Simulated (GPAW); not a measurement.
**Se K-edge XANES of Cd2TeSe (P3m1)**

Aim: the near-edge shape at the Se K edge of Cd2TeSe (P3m1), and what the core hole does to it.

Main program and level: GPAW 26.7.0; X-ray absorption from dipole matrix elements to empty bands, plane-wave PAW LDA.

## Step 1: The structure

It takes space group P3m1 (No. 156, trigonal). The conventional cell has a = 4.491 Å, b = 4.491 Å, c = 7.341 Å, α = 90.00°, β = 90.00°, γ = 120.00°. Nearest to Te lie 4 Cd at 2.80 to 2.84 Å. Nearest to Cd lie 3 Se at 2.71 Å and 1 Te at 2.84 Å. Nearest to Cd lie 1 Se at 2.66 Å and 3 Te at 2.80 Å. Nearest to Se lie 4 Cd at 2.66 to 2.71 Å. Farther neighbours and most contacts between anions are not listed.

Structure file:

```
Te Cd Se
1.0
     4.49127    0.00000    0.00000
    -2.24564    3.88955    0.00000
     0.00000    0.00000    7.34133
Te Cd Se
1 2 1
Direct
  0.00000 0.00000 0.62789
  0.00000 0.00000 0.01511
  0.66667 0.33333 0.48370
  0.66667 0.33333 0.12131
```

## Step 2: The field without a hole

The ground state comes first: it tells whether the system has a gap, which decides how the excited electron is treated.

Input file scf.py:

```python
import numpy as np
from ase import Atoms
from ase.parallel import parprint, paropen
from gpaw import GPAW, PW, FermiDirac, Mixer, MixerDif, setup_paths
from gpaw.test import gen
setup_paths.insert(0, '.')
gen('Se', name='nch1s', xcname='LDA', corehole=(1, 0, 0), write_xml=True)
from gpaw.mpi import world
world.barrier()

atoms = Atoms('TeCd2Se',
    cell=[[4.49127047, 0, 0],
     [-2.24563523, 3.88955432, 0],
     [0, 0, 7.34132967]],
    scaled_positions=[[0, 0, 0.62788681],
     [0, 0, 0.01510741],
     [0.66666667, 0.33333333, 0.48369859],
     [0.66666667, 0.33333333, 0.12130819]],
    pbc=True)
atoms.calc = calc = GPAW(legacy_gpaw=True, mode=PW(430), xc='LDA', setups={3: 'nch1s'},
    kpts={'size': (6, 6, 4), 'gamma': True}, occupations=FermiDirac(0.05),
    charge=0, mixer=Mixer(0.1, 5, 50), maxiter=150,
    convergence={'density': 0.0001}, txt='scf.txt')
energy = atoms.get_potential_energy() + calc.get_reference_energy()
ef = calc.get_fermi_level()
out = dict(energy=energy, fermi=ef, forces=atoms.get_forces().tolist())
parprint(f'all-electron energy {energy:.4f} eV, Fermi level {ef:.4f} eV')
ev = np.array([[calc.get_eigenvalues(k, s) for k in range(len(calc.get_ibz_k_points()))] for s in range(calc.get_number_of_spins())])
out['homo'], out['lumo'], out['counts'] = ev[ev < ef].max(), ev[ev > ef].min(), sorted(set((ev < ef).sum((0, 2)).tolist()))
out['filled'] = (ev[:, 0] < ef).sum(1).tolist()
import json
with paropen('out.json', 'w') as f:
    json.dump(out, f)
```

The run is started by

```bash
> OMP_NUM_THREADS=1 mpirun -n 4 gpaw python scf.py
```

Numbers of over 12 decimals in the logs are rounded to 6 here.

What it wrote:

```text
Input parameters:
  convergence: {density: 0.0001}
  kpts: {gamma: True,
         size: (6, 6, 4)}
  maxiter: 150
  mixer: {backend: pulay,
          beta: 0.1,
          method: separate,
          nmaxold: 5,
          weight: 50}
  mode: {ecut: 430.0,
         name: pw}
  occupations: {fixmagmom: False,
                name: fermi-dirac,
                width: 0.05}
  setups: {3: nch1s}

Initialize ...

[... PAW data sets ...]

Reference energy: -554726.603082  # eV

Spin-paired calculation

[... convergence settings ...]
Symmetries present (total): 2
  [... symmetry matrices ...]

144 k-points: 6 x 6 x 4 Monkhorst-Pack grid + [1/12,1/12,1/8]
47 k-points in the irreducible part of the Brillouin zone
       k-points in crystal coordinates                weights
   0:     0.00000000    0.00000000    0.00000000          1/144
   1:     0.00000000    0.00000000    0.25000000          2/144
   2:     0.00000000    0.00000000    0.50000000          1/144
   3:     0.16666667   -0.33333333    0.00000000          2/144
   4:     0.16666667   -0.33333333    0.25000000          4/144
   5:     0.16666667   -0.33333333    0.50000000          2/144
   6:     0.16666667   -0.16666667   -0.25000000          4/144
   7:     0.16666667   -0.16666667    0.00000000          4/144
   8:     0.16666667   -0.16666667    0.25000000          4/144
   9:     0.16666667   -0.16666667    0.50000000          4/144
          ...
  46:     0.50000000    0.50000000    0.50000000          2/144

Wave functions: Plane wave expansion
  Cutoff energy: 430.000 eV
  Number of coefficients (min, max): 2562, 2623
  Pulay-stress correction: 0.000000 eV/Ang^3 (de/decut=0.000000)
  Using FFTW library
  Wavefunction extrapolation:
    Improved wavefunction reuse through dual PAW basis

Occupation numbers: Fermi-Dirac:
  width: 0.0500  # eV

Eigensolver
   Davidson(niter=2)

Densities:
  Coarse grid: 24*24*36 grid
  Fine grid: 48*48*72 grid
  Total Charge: 0.000000

Density mixing:
  Method: separate
  Backend: pulay
  Linear mixing parameter: 0.1
  old densities: 5
  Width of damping distribution: 1.1
  Damping of long wavelength oscillations: 50

[... Hamiltonian set-up ...]
Number of atoms: 4
Number of atomic orbitals: 26
Number of bands in calculation: 26
Number of valence electrons: 36
Bands to converge: occupied

... initialized

Initializing position-dependent things.

Density initialized from atomic densities
Creating initial wave functions:
  26 bands from LCAO basis set

       Te
             Cd

             Se

       Cd

Atomic positions and initial magnetic moments

Positions:
   0 Te     0.000000    0.000000    4.609524    ( 0.0000,  0.0000,  0.0000)
   1 Cd     0.000000    0.000000    0.110908    ( 0.0000,  0.0000,  0.0000)
   2 Cd     2.245635    1.296518    3.550991    ( 0.0000,  0.0000,  0.0000)
   3 Se     2.245635    1.296518    0.890563    ( 0.0000,  0.0000,  0.0000)

Unit cell:
           periodic     x           y           z      points  spacing
  1. axis:    yes    4.491270    0.000000    0.000000    24     0.1621
  2. axis:    yes   -2.245635    3.889554    0.000000    24     0.1621
  3. axis:    yes    0.000000    0.000000    7.341330    36     0.2039

  Lengths:   4.491270   4.491270   7.341330
  Angles:   90.000000  90.000000 120.000000

Effective grid spacing dv^(1/3) = 0.1836

iter:   1   -13.597712
iter:   2   -13.364483   -2.09  -1.23
iter:   3   -13.029549   -1.56  -1.31
iter:   4   -13.017143   -3.44  -1.64
iter:   5   -13.006071   -3.45  -1.74
iter:   6   -13.003337c  -3.84  -2.56
iter:   7   -13.002933c  -4.53  -2.53
iter:   8   -13.002851c  -5.47  -3.23
iter:   9   -13.002814c  -5.23  -3.26
iter:  10   -13.002815c  -6.32  -3.62
iter:  11   -13.002813c  -7.03  -3.67
iter:  12   -13.002811c  -6.84  -3.77
iter:  13   -13.002811c  -7.56c -4.21c

Converged after 13 iterations.

Dipole moment: (2.132477, -1.231186, -8.690519) |e|*Ang

Energy contributions relative to reference atoms: (reference = -554726.603082)

Kinetic:        +26.339208
Potential:      -24.652268
External:        +0.000000
XC:             -15.029742
Entropy (-ST):   -0.002009
Local:           +0.340996
SIC:             +0.000000
--------------------------
Free energy:    -13.003816
Extrapolated:   -13.002811

Showing only first 2 kpts
 Kpt  Band  Eigenvalues  Occupancy
  0    16      3.21862    1.64799
  0    17      3.24210    1.49077
  0    18      3.24210    1.49076
  0    19      4.99109    0.00000

  1    16      3.16339    1.86781
  1    17      3.16339    1.86781
  1    18      4.18154    0.00000
  1    19      5.23016    0.00000

Fermi level: 3.29580

No gap
No difference between direct/indirect transitions

Forces in eV/Ang:
  0 Te    0.00000    0.00000   -0.07303
  1 Cd    0.00000    0.00000   -0.03384
  2 Cd   -0.00000   -0.00000    0.04085
  3 Se    0.00000    0.00000    0.07060
Scalar-relativistic atomic LDA calculation for Se (Selenium, Z=34)
Core hole in 1s state (1s occupation: 2.0)
600 radial gridpoints.
|------------------------------------------------|
|------------------------------------------------|
[... the atom generator's iteration count ...]

Energy contributions:
-------------------------
Kinetic:    +2473.673807
XC:           -84.568572
Potential:  -4815.191637
-------------------------
Total:      -2426.086403

state      eigenvalue         ekin         rmax
-----------------------------------------------
1s^2.0 :  -458.454063   585.610500        0.029
2s^2.0 :   -58.944272   113.958427        0.165
2p^6.0 :   -51.926385   111.024402        0.132
3s^2.0 :    -7.811225    26.858720        0.503
3p^6.0 :    -5.612216    24.321149        0.500
3d^10.0:    -1.962010    19.216000        0.451
4s^2.0 :    -0.642093     3.714776        1.502
4p^4.0 :    -0.244602     2.288913        1.798
-----------------------------------------------
(units: Bohr and Hartree)

Generating PAW setup
Kinetic energy of the core from tauc = 2487.595922
Cutoffs:
rc(s)=1.600
rc(p)=1.900
rc(d)=1.600
rc(vbar)=1.440
rc(comp)=1.600
rc(nct)=1.900

Kinetic energy of the core states: 2457.088603
Charge: 0.0
Core electrons: 28.0
Valence electrons: 6.0
Pseudo-core charge: 1.089569
Shape function alpha=3.906
Pseudo-electron charge 7.390631
state    eigenvalue         norm
--------------------------------
4s(2) :    -0.642093     1.095786
*s    :     0.357907
4p(4) :    -0.244602     1.027373
*p    :     0.755398
*d    :     0.000000
--------------------------------

Diagonalizing with gridspacing h=0.050

state   all-electron     PAW
-------------------------------
4s:      -0.642093    -0.642657
4p:      -0.244602    -0.244988
*d:                    0.040490
*f:                    0.073581
-------------------------------
all-electron energy -554739.6059 eV, Fermi level 3.2958 eV
```

The job ended after 15 s (4 MPI ranks of Arm Neoverse V2, shared host; peak memory 0.2 GiB; 61 s of CPU time).

The mesh shows no gap, so the system is treated as a metal and the core electron is put at the Fermi level (neutral cell).

## Step 3: Spectrum without a core hole, Se atom 4

Without a hole the spectrum is the empty density of states of the right symmetry on the absorber, weighted by matrix elements. It needs only the small cell and serves as the baseline. The data set with a hole of occupation 0 only carries the core orbital.

The absorber has 1 Cd at 2.66 Å and 3 Cd at 2.71 Å (tetrahedral, site symmetry 3m).

Input file xas.py:

```python
import numpy as np
from ase import Atoms
from ase.parallel import parprint, paropen
from gpaw import GPAW, PW, FermiDirac, Mixer, MixerDif, setup_paths
from gpaw.test import gen
setup_paths.insert(0, '.')
gen('Se', name='nch1s', xcname='LDA', corehole=(1, 0, 0), write_xml=True)
from gpaw.mpi import world
world.barrier()

atoms = Atoms('TeCd2Se',
    cell=[[4.49127047, 0, 0],
     [-2.24563523, 3.88955432, 0],
     [0, 0, 7.34132967]],
    scaled_positions=[[0, 0, 0.62788681],
     [0, 0, 0.01510741],
     [0.66666667, 0.33333333, 0.48369859],
     [0.66666667, 0.33333333, 0.12130819]],
    pbc=True)
atoms.calc = calc = GPAW(legacy_gpaw=True, mode=PW(430), xc='LDA', setups={3: 'nch1s'},
    kpts={'size': (9, 9, 5), 'gamma': True}, occupations=FermiDirac(0.1),
    charge=0, mixer=Mixer(0.1, 5, 50), maxiter=150,
    convergence={'density': 0.0001}, txt='scf.txt')
energy = atoms.get_potential_energy() + calc.get_reference_energy()
ef = calc.get_fermi_level()
out = dict(energy=energy, fermi=ef, forces=atoms.get_forces().tolist())
parprint(f'all-electron energy {energy:.4f} eV, Fermi level {ef:.4f} eV')
ev = np.array([[calc.get_eigenvalues(k, s) for k in range(len(calc.get_ibz_k_points()))] for s in range(calc.get_number_of_spins())])
out['homo'], out['lumo'], out['counts'] = ev[ev < ef].max(), ev[ev > ef].min(), sorted(set((ev < ef).sum((0, 2)).tolist()))
out['filled'] = (ev[:, 0] < ef).sum(1).tolist()

from ase.units import Ha
from gpaw.xas import dipole_matrix_elements
nb = int(calc.get_number_of_electrons() / 2) + 79
top, nb = nb, nb + 8 + nb // 12
nscf = calc.fixed_density(kpts={'size': (7, 7, 4), 'gamma': True}, nbands=nb,
    convergence={'bands': top, 'eigenstates': 1e-5}, maxiter=60, txt='nscf.txt')
cell = atoms.cell.array
ops = [cell.T @ U.T @ np.linalg.inv(cell.T) for U in nscf.wfs.kd.symmetry.op_scc]
E = np.arange(-25, 34, 0.1)
fwhm = np.interp(E, [4, 25], [2.33, 3.5])
Y, X, zero, highest = 0, 0, 1e9, 1e9
for spin in range(nscf.get_number_of_spins()):
    wfs = nscf.wfs
    A = dipole_matrix_elements(wfs.setups[3])
    eps = np.zeros((wfs.kd.nibzkpts, nb))
    d = np.zeros((3, A.shape[1], wfs.kd.nibzkpts, nb), complex)
    for kpt in wfs.kpt_u:
        if kpt.s == spin and 3 in kpt.P_ani:
            eps[kpt.k] = kpt.eps_n * Ha
            d[:, :, kpt.k] = (kpt.weight * wfs.nspins / 2) ** 0.5 * np.inner(A, kpt.P_ani[3])
    world.sum(eps)
    world.sum(d)
    T = np.einsum('amkn,bmkn->abkn', d, d.conj()).real
    T = sum(np.einsum('ai,ijkn,bj->abkn', R, T, R) for R in ops) / len(ops)
    empty = eps > ef
    zero, highest = min(zero, eps[empty].min()), min(highest, eps[:, top - 1].min())
    lines = [(eps, T, empty)] if spin == 0 else lines + [(eps, T, empty)]
for eps, T, empty in lines:
    f = np.einsum('aakn->akn', T).reshape(3, -1)
    x = eps.ravel() - zero
    w = np.interp(x, E, fwhm) / 2.35482
    g = np.exp(-0.5 * ((E[:, None] - x) / w) ** 2) / (w * (2 * np.pi) ** 0.5)
    Y = Y + (f * empty.ravel()) @ g.T
    X = X + (f * ~empty.ravel()) @ g.T
out.update(E=E.round(2).tolist(), xas=Y.tolist(), xes=X.tolist(), zero=zero, valid=highest - zero, nk=len(eps), nb=nb)
for i in range(0, len(E), 10):
    parprint(f'{E[i]:7.2f}', *(f'{v:10.3e}' for v in Y[:, i]))
import json
with paropen('out.json', 'w') as f:
    json.dump(out, f)
```

The run is started by

```bash
> OMP_NUM_THREADS=1 mpirun -n 4 gpaw python xas.py
```

What it wrote:

```text
Input parameters:
  convergence: {density: 0.0001}
  kpts: {gamma: True,
         size: (9, 9, 5)}
  maxiter: 150
  mixer: {backend: pulay,
          beta: 0.1,
          method: separate,
          nmaxold: 5,
          weight: 50}
  mode: {ecut: 430.0,
         name: pw}
  occupations: {fixmagmom: False,
                name: fermi-dirac,
                width: 0.1}
  setups: {3: nch1s}

Initialize ...

[...]
*p    :     0.755398
*d    :     0.000000
--------------------------------

Diagonalizing with gridspacing h=0.050

state   all-electron     PAW
-------------------------------
4s:      -0.642093    -0.642657
4p:      -0.244602    -0.244988
*d:                    0.040490
*f:                    0.073581
-------------------------------
all-electron energy -554739.6123 eV, Fermi level 3.4869 eV
[...]
32.00  8.835e-08  8.835e-08  1.067e-07
  33.00  8.379e-08  8.379e-08  1.080e-07
[key lines of the parts left out:]
Converged after 14 iterations.
Dipole moment: (2.132413, -1.231149, -8.693035) |e|*Ang
Free energy:    -13.010505
Fermi level: 3.48687
```

Wall time 1.9 min (4 MPI ranks); peak memory 0.4 GiB.

The Se K spectrum, Se atom 4, no core hole (energy from the lowest empty level; intensity scaled to a mean of 1 over the first 20 eV; polarised curves are means over the symmetry-equivalent atoms):

```csv
E (eV),isotropic,ε ⊥ c,ε ∥ c
-2.0,0.01,0.01,0.00
-1.0,0.07,0.08,0.04
0.0,0.33,0.38,0.23
1.0,0.84,0.90,0.70
2.0,1.25,1.26,1.25
3.0,1.40,1.38,1.44
4.0,1.48,1.52,1.40
5.0,1.56,1.61,1.48
6.0,1.51,1.53,1.49
7.0,1.22,1.24,1.19
8.0,0.91,0.88,0.97
9.0,0.70,0.62,0.87
10.0,0.65,0.59,0.78
11.0,0.72,0.72,0.73
12.0,0.81,0.85,0.73
13.0,0.89,0.96,0.76
14.0,0.95,1.02,0.80
15.0,0.92,0.95,0.87
16.0,0.87,0.84,0.92
17.0,0.85,0.80,0.94
18.0,0.86,0.81,0.97
19.0,0.88,0.81,1.00
20.0,0.87,0.83,0.96
21.0,0.85,0.86,0.83
22.0,0.82,0.85,0.75
23.0,0.79,0.80,0.75
24.0,0.79,0.79,0.79
25.0,0.85,0.86,0.82
26.0,0.91,0.95,0.82
27.0,0.94,1.00,0.82
28.0,0.94,1.00,0.84
29.0,0.96,1.00,0.89
30.0,0.98,0.99,0.95
31.0,0.95,0.93,1.00
32.0,0.90,0.85,1.02
```

Main maxima below 30 eV (height): 5.4 eV (1.57), 14.2 eV (0.95) and 19.4 eV (0.88). A K edge sees empty p states on the absorber.

The same matrix elements for filled bands give the Se K emission of Se atom 4 (ground-state approximation; energy from the lowest empty level, largest value 1):

| E (eV) | emission |
| --- | --- |
| -24.00 | 0.00 |
| -23.25 | 0.00 |
| -22.50 | 0.00 |
| -21.75 | 0.00 |
| -21.00 | 0.00 |
| -20.25 | 0.00 |
| -19.50 | 0.00 |
| -18.75 | 0.00 |
| -18.00 | 0.00 |
| -17.25 | 0.00 |
| -16.50 | 0.00 |
| -15.75 | 0.00 |
| -15.00 | 0.00 |
| -14.25 | 0.00 |
| -13.50 | 0.00 |
| -12.75 | 0.00 |
| -12.00 | 0.00 |
| -11.25 | 0.00 |
| -10.50 | 0.02 |
| -9.75 | 0.04 |
| -9.00 | 0.05 |
| -8.25 | 0.04 |
| -7.50 | 0.03 |
| -6.75 | 0.07 |
| -6.00 | 0.19 |
| -5.25 | 0.35 |
| -4.50 | 0.54 |
| -3.75 | 0.78 |
| -3.00 | 0.98 |
| -2.25 | 0.92 |
| -1.50 | 0.60 |
| -0.75 | 0.26 |
| 0.00 | 0.07 |
| 0.75 | 0.01 |
| 1.50 | 0.00 |
| 2.25 | 0.00 |
| 3.00 | 0.00 |

Emission maxima: -2.8 eV (1.00).

## Step 4: Reference energy of the supercell

The photon energy needs a difference of total energies, so the cell and mesh of the coming hole run are first run without a hole.

Changes to scf.py since step 2:

```diff
@@ -10,13 +10,21 @@
 
-atoms = Atoms('TeCd2Se',
-    cell=[[4.49127047, 0, 0],
-     [-2.24563523, 3.88955432, 0],
-     [0, 0, 7.34132967]],
-    scaled_positions=[[0, 0, 0.62788681],
-     [0, 0, 0.01510741],
-     [0.66666667, 0.33333333, 0.48369859],
-     [0.66666667, 0.33333333, 0.12130819]],
+atoms = Atoms('Te3Cd6Se3',
+    cell=[[6.7369057, 3.88955432, 0],
+     [0, -7.77910864, 0],
+     [2.24563523, 3.88955432, -7.34132967]],
+    scaled_positions=[[0.2092956, 0.7907044, 0.37211319],
+     [0.54262894, 0.45737106, 0.37211319],
+     [0.87596227, 0.12403773, 0.37211319],
+     [0.0050358, 0.9949642, 0.98489259],
+     [0.33836914, 0.66163086, 0.98489259],
+     [0.67170247, 0.32829753, 0.98489259],
+     [0.4945662, 0.83876714, 0.51630141],
+     [0.82789953, 0.5054338, 0.51630141],
+     [0.16123286, 0.17210047, 0.51630141],
+     [0.3737694, 0.95956394, 0.87869181],
+     [0.70710273, 0.6262306, 0.87869181],
+     [0.04043606, 0.29289727, 0.87869181]],
     pbc=True)
-atoms.calc = calc = GPAW(legacy_gpaw=True, mode=PW(430), xc='LDA', setups={3: 'nch1s'},
-    kpts={'size': (6, 6, 4), 'gamma': True}, occupations=FermiDirac(0.05),
+atoms.calc = calc = GPAW(legacy_gpaw=True, mode=PW(430), xc='LDA', setups={9: 'nch1s'},
+    kpts={'size': (4, 4, 4), 'gamma': True}, occupations=FermiDirac(0.1),
     charge=0, mixer=Mixer(0.1, 5, 50), maxiter=150,
```

The run is started by

```bash
> OMP_NUM_THREADS=1 mpirun -n 4 gpaw python scf.py
```

What it wrote:

```text
Input parameters:
  convergence: {density: 0.0001}
  kpts: {gamma: True,
         size: (4, 4, 4)}
  maxiter: 150
  mixer: {backend: pulay,
          beta: 0.1,
          method: separate,
          nmaxold: 5,
          weight: 50}
  mode: {ecut: 430.0,
         name: pw}
  occupations: {fixmagmom: False,
                name: fermi-dirac,
                width: 0.1}
  setups: {9: nch1s}

Initialize ...

[...]
4s(2) :    -0.642093     1.095786
*s    :     0.357907
4p(4) :    -0.244602     1.027373
*p    :     0.755398
*d    :     0.000000
--------------------------------

Diagonalizing with gridspacing h=0.050

state   all-electron     PAW
-------------------------------
4s:      -0.642093    -0.642657
4p:      -0.244602    -0.244988
*d:                    0.040490
*f:                    0.073581
-------------------------------
all-electron energy -1664218.8335 eV, Fermi level 3.4229 eV
[key lines of the parts left out:]
Converged after 15 iterations.
Dipole moment: (-0.995204, -1.723744, -26.074480) |e|*Ang
Free energy:    -39.030485
Fermi level: 3.42286
```

The job ended after 2.1 min (4 MPI ranks; peak memory 0.41 GiB).

Reference energy: -1664218.833 eV with the cores included.

(Continued in part 2 of 3.)

[Banner, clock and machine lines of the logs are left out without a mark of their own.]

[Logs are printed without paths, hosts, clocks, repeated set-up lines and the standing remarks that a program may print on its own settings, such as how far it seeks lower states.]

[Hosts, paths, dates, database ids (printed as entryN), source tags and the programs' standing remarks are cut or masked in the printed files.]

[Lists of maxima count a maximum above −3 eV only where it reaches 4 % of the highest in the window and stands out from its surroundings by 2 % of it (1.5 % where it reaches 55 %); shoulders and weaker maxima are passed over, and of the rest the first, up to two pre-edge ones and the few strongest are named.]
